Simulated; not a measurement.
## GaP (F-43m): modes against biaxial strain in the (001) plane

Aim: how do the optical modes of GaP (F-43m) shift and split under this strain?

Method: DFT PBE, scalar-relativistic, plane waves, PAW; PAW set soft_1.

### 1. Set-up

It takes space group F-43m (No. 216, cubic). Conventional cell: a = 5.451 Å, b = 5.451 Å, c = 5.451 Å, α = 90.00°, β = 90.00°, γ = 90.00°. P has 4 Ga at 2.36 Å nearest. Ga has 4 P at 2.36 Å nearest. Farther neighbours are not listed.

### 2. Relaxation

Harmonic phonons are second derivatives at a point where the forces vanish, and they are wanted at zero stress, so atoms and cell are relaxed first.

File input.yaml:

```yaml
crystal:
  lattice:
    - [0.0, 2.72525, 2.72525]
    - [2.72525, 0.0, 2.72525]
    - [2.72525, 2.72525, 0.0]
  atoms:
    - { symbol: P, position: [0.75, 0.75, 0.75] }
    - { symbol: Ga, position: [0.0, 0.0, 0.0] }
kpoints:
  mp_grid: { grid: [8, 8, 8] }
hamiltonian:
  xc: pbe
  pseudopotentials: { kind: paw, paw: { folder: soft_1 } }
scf:
  occupations: { method: gaussian, width: 0.02 }
output:
  forces: true
  stress: true
  eigenvalues: true
  write_density: true
  write_potential: true
  elf: true
  volumetric_format: npy
relax:
  adjacent_minimum: "off"
  f_tol: 0.005
  max_steps: 80
  cell: { stress_tol: 0.05 }
```

Started as:

```bash
dft run input.yaml --threads 4 --pin off --max-ram 10240MiB --backend cpu --events-out ev --progress --plain --runs-dir out
```

Numbers of over 12 decimals in the logs are rounded to 6 here.

The log of the run:

```text
Engine: dft, aarch64-unknown-linux-gnu
Pseudopotentials: kind: paw
Pseudopotential: P, paw, valence charge 5, recommended cutoff 420 eV (normal), soft_1/P.paw
Pseudopotential: Ga, paw, valence charge 13, recommended cutoff 420 eV (normal), soft_1/Ga.paw
Functional definition: PBE
  parameter kappa = 0.804
  parameter beta = 0.066725
  exchange = pbe_x(kappa = kappa, mu = beta*pi^2/3)
  correlation = pbe_c(beta = beta)
Crystal: 2 atoms, lattice volume = 40.481 Å³
Basis set: ecut = 420 eV, 749 PW (Γ), exchange–correlation on 54×54×54 points (8 copies of the dense FFT grid, shifted against one another)
Bands: 13, of which v1, the nominal top of the filled ones, is band 9 counted from 1 (8 counted from 0)
Symmetry: 24 space group operations
Space group: F-43m (ITA 216), of the structure as read, at distance tolerance 3.4e-5 Å
k-points: 29 of 512 (time reversal used)
Non-local potential: P, projectors of the file, l = 0: 2, l = 1: 2, l = 2: 1
Non-local potential: Ga, projectors of the file, l = 0: 2, l = 1: 2, l = 2: 3, l = 3: 1
PAW form: soft (Blöchl's): semilocal exchange-correlation on the pseudo side does not see the compensation charge
PAW one-centre angular grid: P, 110 points (default); XC on 64 Gauss nodes
PAW one-centre angular grid: Ga, 590 points (default); XC on 64 Gauss nodes
Initial density: superposition of atomic densities (chi_scale 0.1, normalization cell, long waves kept (reshape's long-wave potential 0.00 eV rms))
Initial wavefunctions: pseudopotential atomic-orbital guess
Functional: x = pbe(κ = 0.804, μ = 0.219515), c = pbe(β = 0.066725)
SCF iter   1: F=—  HF=-4539.700814 eV  |F-HF|=—  |Δ(HF+E_count)|=         —  Δρ=4.64e-2  dr2=7.02e-1  ethr=3.10e-3  ⟨swp⟩=6.3  Hψ=2614  notcnv=0
preconditioner: auto → none  [insulator: Δε(μ)=1.933 eV  Ē_g=15.339 eV  σ=0.020 eV  W_gap=1.00  n_scr=14 (ndim 8)  ℏωp=24.8 eV  f_vac=0.000  D(μ)=0.00/eV (n_scr^D=0)  ε∞_Penn≈3.6]
SCF iter   2: F=—  HF=-4539.559817 eV  |F-HF|=—  |Δ(HF+E_count)|=   1.41e-1  Δρ=2.17e-2  dr2=1.03e-1  ethr=3.10e-3  ⟨swp⟩=2.2  Hψ=763  notcnv=0
SCF iter   3: F=—  HF=-4539.556476 eV  |F-HF|=—  |Δ(HF+E_count)|=   3.34e-3  Δρ=5.67e-3  dr2=1.24e-2  ethr=5.70e-4  ⟨swp⟩=3.0  Hψ=755  notcnv=0
SCF iter   4: F=—  HF=-4539.553279 eV  |F-HF|=—  |Δ(HF+E_count)|=   3.20e-3  Δρ=2.21e-3  dr2=8.03e-4  ethr=6.91e-5  ⟨swp⟩=2.7  Hψ=782  notcnv=0
SCF iter   5: F=—  HF=-4539.552873 eV  |F-HF|=—  |Δ(HF+E_count)|=   4.06e-4  Δρ=4.58e-4  dr2=3.42e-5  ethr=4.46e-6  ⟨swp⟩=2.0  Hψ=748  notcnv=0
SCF iter   6: F=—  HF=-4539.552887 eV  |F-HF|=—  |Δ(HF+E_count)|=   1.42e-5  Δρ=4.03e-5  dr2=2.95e-7  ethr=1.90e-7  ⟨swp⟩=2.7  Hψ=605  notcnv=0
SCF iter   7: F=-4539.552887 eV  HF=-4539.552887 eV  |F-HF|=1.67e-8  |Δ(HF+E_count)|=   8.55e-8  Δρ=5.34e-6  dr2=8.82e-9  ethr=5.56e-10  ⟨swp⟩=11.0  Hψ=3000  notcnv=0
SCF 1 converged in 7 iterations: F = -4539.552887 eV  dr2 = 8.82e-9
  greatest PAW one-centre occupation: 0.994 electrons in one spin orbital (limit 2), on the Ga atom at site 1 (counted from 0), in its partial waves of l = 2
relax step   1: F+E_penalty+E_count = -4539.55288699 eV  Δ(F+E_penalty+E_count) = +0.000e0 eV  max|allowed force component| = 1.399e-16 eV/Å  Δτ_max = 0.0000 Å  P = +2.528 GPa  Ω = 40.481 Å³  (7 SCF iters, dr2 threshold 1.00e-7 eV, accepted)
Crystal: 2 atoms, lattice volume = 41.340 Å³
Basis set: ecut = 420 eV, 869 PW (Γ), exchange–correlation on 54×54×54 points (8 copies of the dense FFT grid, shifted against one another)
Initial density: handed on by an earlier stage of this run
Initial wavefunctions: those handed on with the density
iter 1 solved again at ethr=3.11e-6 eV; its pass at ethr=3.10e-3 eV (dr2=5.59e-4 eV) is discarded
SCF iter   1: F=—  HF=-4539.561560 eV  |F-HF|=—  |Δ(HF+E_count)|=         —  Δρ=1.05e-3  dr2=6.25e-4  ethr=3.11e-6  ⟨swp⟩=2.0  Hψ=2832  notcnv=0
preconditioner: auto → none  [insulator: Δε(μ)=1.604 eV  Ē_g=15.413 eV  σ=0.020 eV  W_gap=1.00  n_scr=14 (ndim 8)  ℏωp=24.5 eV  f_vac=0.013  D(μ)=0.00/eV (n_scr^D=0)  ε∞_Penn≈3.5]
SCF iter   2: F=—  HF=-4539.561460 eV  |F-HF|=—  |Δ(HF+E_count)|=   1.00e-4  Δρ=4.11e-4  dr2=7.23e-5  ethr=3.11e-6  ⟨swp⟩=2.0  Hψ=476  notcnv=0
SCF iter   3: F=—  HF=-4539.561467 eV  |F-HF|=—  |Δ(HF+E_count)|=   6.93e-6  Δρ=1.28e-4  dr2=6.97e-6  ethr=4.02e-7  ⟨swp⟩=2.6  Hψ=568  notcnv=0
SCF iter   4: F=—  HF=-4539.561469 eV  |F-HF|=—  |Δ(HF+E_count)|=   2.41e-6  Δρ=4.34e-5  dr2=5.23e-7  ethr=3.87e-8  ⟨swp⟩=2.0  Hψ=638  notcnv=0
SCF iter   5: F=-4539.561469 eV  HF=-4539.561469 eV  |F-HF|=8.36e-8  |Δ(HF+E_count)|=   6.78e-8  Δρ=1.50e-5  dr2=6.29e-8  ethr=1.11e-9  ⟨swp⟩=11.5  Hψ=3196  notcnv=0
SCF 2 converged in 5 iterations: F = -4539.561469 eV  dr2 = 6.29e-8
relax step   2: F+E_penalty+E_count = -4539.56146938 eV  Δ(F+E_penalty+E_count) = -8.582e-3 eV  max|allowed force component| = 5.378e-17 eV/Å  Δτ_max = 0.0000 Å  P = +0.760 GPa  Ω = 41.340 Å³  energy of the carried Pulay correction = -1.458e-4 eV  (5 SCF iters, dr2 threshold 2.00e-7 eV, accepted)
Crystal: 2 atoms, lattice volume = 41.721 Å³
iter 1 solved again at ethr=5.87e-7 eV; its pass at ethr=3.10e-3 eV (dr2=1.06e-4 eV) is discarded
SCF iter   1: F=—  HF=-4539.562367 eV  |F-HF|=—  |Δ(HF+E_count)|=         —  Δρ=4.53e-4  dr2=1.17e-4  ethr=5.87e-7  ⟨swp⟩=2.7  Hψ=2758  notcnv=0
preconditioner: auto → none  [insulator: Δε(μ)=1.581 eV  Ē_g=15.376 eV  σ=0.020 eV  W_gap=1.00  n_scr=14 (ndim 8)  ℏωp=24.4 eV  f_vac=0.011  D(μ)=0.00/eV (n_scr^D=0)  ε∞_Penn≈3.5]
SCF iter   2: F=—  HF=-4539.562345 eV  |F-HF|=—  |Δ(HF+E_count)|=   2.20e-5  Δρ=1.80e-4  dr2=1.39e-5  ethr=5.87e-7  ⟨swp⟩=2.0  Hψ=476  notcnv=0
SCF iter   3: F=—  HF=-4539.562348 eV  |F-HF|=—  |Δ(HF+E_count)|=   3.20e-6  Δρ=5.51e-5  dr2=1.33e-6  ethr=7.73e-8  ⟨swp⟩=2.4  Hψ=533  notcnv=0
SCF iter   4: F=-4539.562348 eV  HF=-4539.562349 eV  |F-HF|=9.69e-8  |Δ(HF+E_count)|=   6.20e-7  Δρ=1.75e-5  dr2=8.69e-8  ethr=1.11e-9  ⟨swp⟩=12.1  Hψ=3270  notcnv=0
SCF 3 converged in 4 iterations: F = -4539.562348 eV  dr2 = 8.69e-8
relax step   3: F+E_penalty+E_count = -4539.56234841 eV  Δ(F+E_penalty+E_count) = -8.790e-4 eV  max|allowed force component| = 4.510e-17 eV/Å  Δτ_max = 0.0000 Å  P = +0.039 GPa  Ω = 41.721 Å³  energy of the carried Pulay correction = -2.094e-4 eV  (4 SCF iters, dr2 threshold 2.00e-7 eV, accepted)
Initial wavefunctions: pseudopotential atomic-orbital guess (no wavefunctions were taken with the density)
iter 1 solved again at ethr=1.24e-6 eV; its pass at ethr=3.10e-3 eV (dr2=2.24e-4 eV) is discarded
SCF iter   1: F=—  HF=-4539.561802 eV  |F-HF|=—  |Δ(HF+E_count)|=         —  Δρ=2.83e-4  dr2=7.97e-7  ethr=1.24e-6  ⟨swp⟩=2.8  Hψ=3583  notcnv=0
eigensolver tolerance schedule: the retry pair's looser diagonalisation over-reported the residual by 279.95 of it (diagonalisation noise at 0.13 of the residual, at the tolerance the schedule requests for it); recorded, not acted on — ethr = c·dr2/N_el stays at c = 1.0e-1
preconditioner: auto → none  [insulator: Δε(μ)=1.582 eV  Ē_g=15.378 eV  σ=0.020 eV  W_gap=1.00  n_scr=14 (ndim 8)  ℏωp=24.4 eV  f_vac=0.011  D(μ)=0.00/eV (n_scr^D=0)  ε∞_Penn≈3.5]
SCF iter   2: F=—  HF=-4539.562372 eV  |F-HF|=—  |Δ(HF+E_count)|=   5.70e-4  Δρ=1.46e-4  dr2=4.53e-7  ethr=4.43e-9  ⟨swp⟩=2.5  Hψ=658  notcnv=0
SCF iter   3: F=—  HF=-4539.562530 eV  |F-HF|=—  |Δ(HF+E_count)|=   1.58e-4  Δρ=5.25e-5  dr2=5.39e-8  ethr=2.52e-9  ⟨swp⟩=2.0  Hψ=617  notcnv=0
SCF iter   4: F=—  HF=-4539.562554 eV  |F-HF|=—  |Δ(HF+E_count)|=   2.42e-5  Δρ=3.29e-6  dr2=1.28e-9  ethr=2.99e-10  ⟨swp⟩=2.0  Hψ=638  notcnv=0
SCF iter   5: F=—  HF=-4539.562554 eV  |F-HF|=—  |Δ(HF+E_count)|=   6.85e-8  Δρ=4.48e-7  dr2=6.80e-11  ethr=7.14e-12  ⟨swp⟩=2.0  Hψ=630  notcnv=0
SCF iter   6: F=-4539.562554 eV  HF=-4539.562554 eV  |F-HF|=1.23e-10  |Δ(HF+E_count)|=  1.24e-10  Δρ=1.80e-7  dr2=9.47e-12  ethr=1.00e-12  ⟨swp⟩=7.2  Hψ=1860  notcnv=0
SCF 4 converged in 6 iterations: F = -4539.562554 eV  dr2 = 9.47e-12
relax step   4: F+E_penalty+E_count = -4539.56255431 eV  Δ(F+E_penalty+E_count) = -2.059e-4 eV  max|allowed force component| = 6.303e-17 eV/Å  Δτ_max = 0.0000 Å  P = +0.039 GPa  Ω = 41.721 Å³  stress off target by 3.93e-2 GPa  SCF on the basis re-selected at this cell (its energy is not comparable with the rows above)  (6 SCF iters)
basis re-selected at this cell: Δ(F+E_penalty+E_count) = -2.059e-4 eV, ΔP = +0.000 GPa vs the last step (what re-selecting the basis moved, of the pressure what is left beyond the Pulay correction that the steps carried, after the strain that the cell walked since its last selection, with what the two solves' SCF thresholds leave and, on support functions, any second-order correction that the steps lacked; it is no m [...]
SCF converged after 6 iterations
Free energy (F): -4539.562554 eV
Harris-Foulkes:  -4539.562554 eV  (|F-HF|=1.23e-10)
Internal energy: -4539.562554 eV  (E = F + TS)
E sigma→0 (E₀):  -4539.562554 eV
Fermi energy:    7.489109 eV
--- Per-component energies (eV) ---
  E_band       = -63.934520
  E_kinetic    = 179.906204
  E_local      = -1695.860175  (includes V_loc(G=0)·N_el)
  E_nonlocal   = -60.228231
  E_hartree    = 1022.272569
  E_xc         = -135.916168
  E_vxc        = -116.597841  (∫ρ·V_xc dr)
  E_paw        = -2550.224697  (= ΣΔE_a)
  E_vpaw       = -415.699399  (= ΣTr[D̂ρ^β])
  E_aug_tail   = -0.000248  (compensation charges beyond the density's cutoff)
  E_ewald      = -1299.511809
  E_smearing   = -0.000000  (= −TS)
  E_closure    = 0.000000  (closes the sum)
  Σ components = -4539.562554   (vs F -4539.562554, Δ=0.00e0)
--- Forces (eV/Å), atoms counted from 1 ---
  atom   1  P      0.00000000    -0.00000000    -0.00000000
  atom   2  Ga    -0.00000000    -0.00000000    -0.00000000
  max |Σ_I F_I| component: 1.14e-16 eV/Å
--- Stress (GPa, compression-positive) ---
        0.039301       0.000000       0.000000
        0.000000       0.039301       0.000000
        0.000000       0.000000       0.039301
  P = ⅓ Tr σ = 0.0393 GPa (0.393 kbar)
--- Band table (eV; the first three rows and the last of 29) ---
  k-point 0: bands = [... 5 lower, -5.5706, 6.6981, 6.6981, 6.6981, 8.2799, 10.5906, 10.5906, 10.5906]
  k-point 1: bands = [... 5 lower, -5.3760, 5.0737, 6.4793, 6.4793, 8.9831, 10.9267, 10.9267, 11.1017]
  k-point 2: bands = [... 5 lower, -4.8252, 2.8889, 6.0637, 6.0637, 8.7509, 11.4228, 11.4228, 12.8929]
  k-point 28: bands = [... 5 lower, -2.6606, 0.2806, 3.2642, 3.4218, 11.3924, 11.4301, 12.7121, 12.8497]
--- Relaxed structure (3 steps of the walk, 3 accepted, 1 SCFs on fresh bases) ---
  F+E_penalty+E_count = -4539.56255431 eV   max|allowed force component| = 6.303e-17 eV/Å   (the final SCF, on the basis selected at the relaxed cell)
  cell:  # Å, volume = 41.7206 Å³
    - [0, 2.752792, 2.752792]
    - [2.752792, 0, 2.752792]
    - [2.752792, 2.752792, 0]
  atoms:
    - { symbol: P, position: [0.750000, 0.750000, 0.750000] }
    - { symbol: Ga, position: [0, 0, 0] }
```

The job ended after 2.6 s (4 threads of Arm Neoverse V1, shared host; peak memory 0.32 GiB; 9.1 s of CPU time).

The steps of the relaxation:

```csv
step,energy less that of the first step (eV),largest force component (eV/Å),pressure (GPa),volume (Å³)
1,0.0000,0.0000,2.53,40.48
2,-0.0086,0.0000,0.76,41.34
3,-0.0095,0.0000,0.04,41.72
4*,-0.0097,0.0000,0.04,41.72
```

Relaxation steps marked * repeat the geometry before them on a plane-wave basis chosen anew for their cell, so energy and pressure can jump there.

The run keeps the 24 symmetry operations that it works with, so distortions that break them were not tested.

```csv
"conventional cell, symmetrised",before,after,change
a (Å),5.451,5.506,+1.0 %
b (Å),5.451,5.506,+1.0 %
c (Å),5.451,5.506,+1.0 %
volume (Å³/atom),20.24,20.86,+3.1 %
```

The relaxed structure:

```xyz
2
Lattice="0.0000 2.7528 2.7528 2.7528 0.0000 2.7528 2.7528 2.7528 0.0000" Properties=species:S:1:pos:R:3 pbc="T T T"
P     4.1292    4.1292    4.1292
Ga    0.0000    0.0000    0.0000
```

Numbers from this step:

```yaml
pressure: 0.03930 GPa
gap_on_the_k_mesh: 1.582 eV
volume_per_atom: 20.86 Å³
```

ELF in the ac plane of a cell with a along [110], b along [-110] and c along [001] of the cube at fractional y = 0.000, with atoms of P and Ga within 0.2 Å of it. It is the smooth field of the valence electrons, not physical close to the nuclei.

Ten even steps from '0' (0.01) to '9' (0.88), each cell a mean:
```
0123333321001233333210
1222100122112221001221
2221000012222210000122
2210000001222100000012
1000000000110000000001
0000000000000000000000
0000222100000002221000
0013566420000135664200
0136888742001368887420
0257756764102577567641
2478301686224783016862
2589502897325895028973
2379857995223798579952
0148989962101489899621
1025777631010257776310
```
Columns run along a (7.8 Å), rows up along c (5.5 Å), edges of the conventional cell, whose origin can differ from the input's. Atoms in or near the plane, at fractional coordinates: P at (0.75, 0.25), P at (0.25, 0.25), Ga at (0.50, 0.00), Ga at (0.00, 0.00).

Electrostatic potential energy in the ac plane of a cell with a along [110], b along [-110] and c along [001] of the cube at fractional y = 0.000, with atoms of P and Ga within 0.2 Å of it. With pseudopotentials it is smooth inside the atoms' cores, unlike the true potential.

Ten even steps from '0' (-41 eV) to '9' (29 eV), each cell a mean:
```
9856777656998567776569
7556777765675567777656
5667777766556677777665
6777777777667777777776
7777777777777777777777
7777777777777777777777
7777777777777777777777
7777766777777777667777
7776555677777765556777
7765211467777652114677
7764000256777640002567
6664000256666640002566
5565211465555652114655
8756555655887565556558
9956666657999566666579
```
Columns run along a (7.8 Å; values clipped at the 3rd and 97th percentile), rows up along c (5.5 Å), edges of the conventional cell, whose origin can differ from the input's. Atoms in or near the plane, at fractional coordinates: P at (0.75, 0.25), P at (0.25, 0.25), Ga at (0.50, 0.00), Ga at (0.00, 0.00).

Valence density in the ac plane of a cell with a along [110], b along [-110] and c along [001] of the cube at fractional y = 0.000, with atoms of P and Ga within 0.2 Å of it. It is the smooth field of the valence electrons, not physical close to the nuclei.

Values in e/Å³, 8 rows by 16 columns, each cell a mean:
```
10  1  0  0  0  0  0  6 10  1  0  0  0  0  0  6
 0  0  0  0  0  0  0  0  0  0  0  0  0  0  0  0
 0  0  0  0  0  0  0  0  0  0  0  0  0  0  0  0
 0  0  0  0  0  0  0  0  0  0  0  0  0  0  0  0
 0  0  0  0  0  0  0  0  0  0  0  0  0  0  0  0
 0  0  1  0  0  1  0  0  0  0  1  0  0  1  0  0
 0  0  1  1  1  1  0  0  0  0  1  1  1  1  0  0
18  2  0  0  0  0  1 10 18  2  0  0  0  0  1 10
```
Columns run along a (7.8 Å), rows up along c (5.5 Å), edges of the conventional cell, whose origin can differ from the input's. Atoms in or near the plane, at fractional coordinates: P at (0.75, 0.25), P at (0.25, 0.25), Ga at (0.50, 0.00), Ga at (0.00, 0.00).

In this step the volume went from 20.24 to 20.86 Å³/atom.

### 3. Tight relaxation

A first tight relaxation and response on 8×8×8 k points, not shown, drew a warning on the mesh, so the tight relaxation is repeated on 12×12×12 points.

File input.yaml:

```yaml
crystal:
  lattice:
    - [0.0, 2.7532599317, 2.7532599317]
    - [2.7532599317, 0.0, 2.7532599317]
    - [2.7532599317, 2.7532599317, 0.0]
  atoms:
    - { symbol: P, position: [0.75, 0.75, 0.75] }
    - { symbol: Ga, position: [0.0, 0.0, 0.0] }
kpoints:
  mp_grid: { grid: [12, 12, 12] }
hamiltonian:
  xc: pbe
  pseudopotentials: { kind: paw, paw: { folder: soft_1 } }
scf:
  occupations: { method: fixed }
output:
  forces: true
  stress: true
  eigenvalues: true
relax:
  adjacent_minimum: "off"
  f_tol: 0.001
  max_steps: 60
  cell: { stress_tol: 0.01 }
```

The log of the run:

```text
[...]
Crystal: 2 atoms, lattice volume = 41.742 Å³
Basis set: ecut = 420 eV, 869 PW (Γ), exchange–correlation on 54×54×54 points (8 copies of the dense FFT grid, shifted against one another)
Bands: 13, of which v1, the nominal top of the filled ones, is band 9 counted from 1 (8 counted from 0)
Symmetry: 24 space group operations
[...]
k-points: 72 of 1728 (time reversal used)
[...]
k-point 71: bands = [... 5 lower, -2.6672, 0.2760, 3.2593, 3.4170, 11.3851, 11.4205, 12.7038, 12.8426]
--- Relaxed structure (1 steps of the walk, 1 accepted, 1 SCFs on fresh bases) ---
[...]
cell:  # Å, volume = 41.7418 Å³
    - [0.0, 2.7532599317, 2.7532599317]
    - [2.7532599317, 0.0, 2.7532599317]
    - [2.7532599317, 2.7532599317, 0.0]
  atoms:
    - { symbol: P, position: [0.750000, 0.750000, 0.750000] }
    - { symbol: Ga, position: [0.0, 0.0, 0.0] }
[key lines of the parts left out:]
SCF converged after 7 iterations
Free energy (F): -4539.564940 eV
Fermi energy:    6.690326 eV
P = ⅓ Tr σ = 0.0065 GPa (0.065 kbar)
```

Elapsed: 2.9 s, on 4 threads; peak memory 0.36 GiB; 11 s of CPU time.

Little changed from the start: no atom moved by 0.005 Å and no cell edge by 0.1 %.

This step gave:

```yaml
pressure: 0.006546 GPa
gap_on_the_k_mesh: 1.578 eV
volume_per_atom: 20.87 Å³
```

The forces vanish by symmetry and the pressure is 0.007 GPa, within the tolerances set. The cell now holds 20.87 Å³/atom.

(Part 1 of 3 ends here.)

[Logs are printed without paths, hosts, clocks, repeated set-up lines and the standing remarks that a program may print on its own settings, such as how far it seeks lower states.]

[Hosts, paths, dates, database ids (printed as entryN), source tags and the programs' standing remarks are cut or masked in the printed files.]
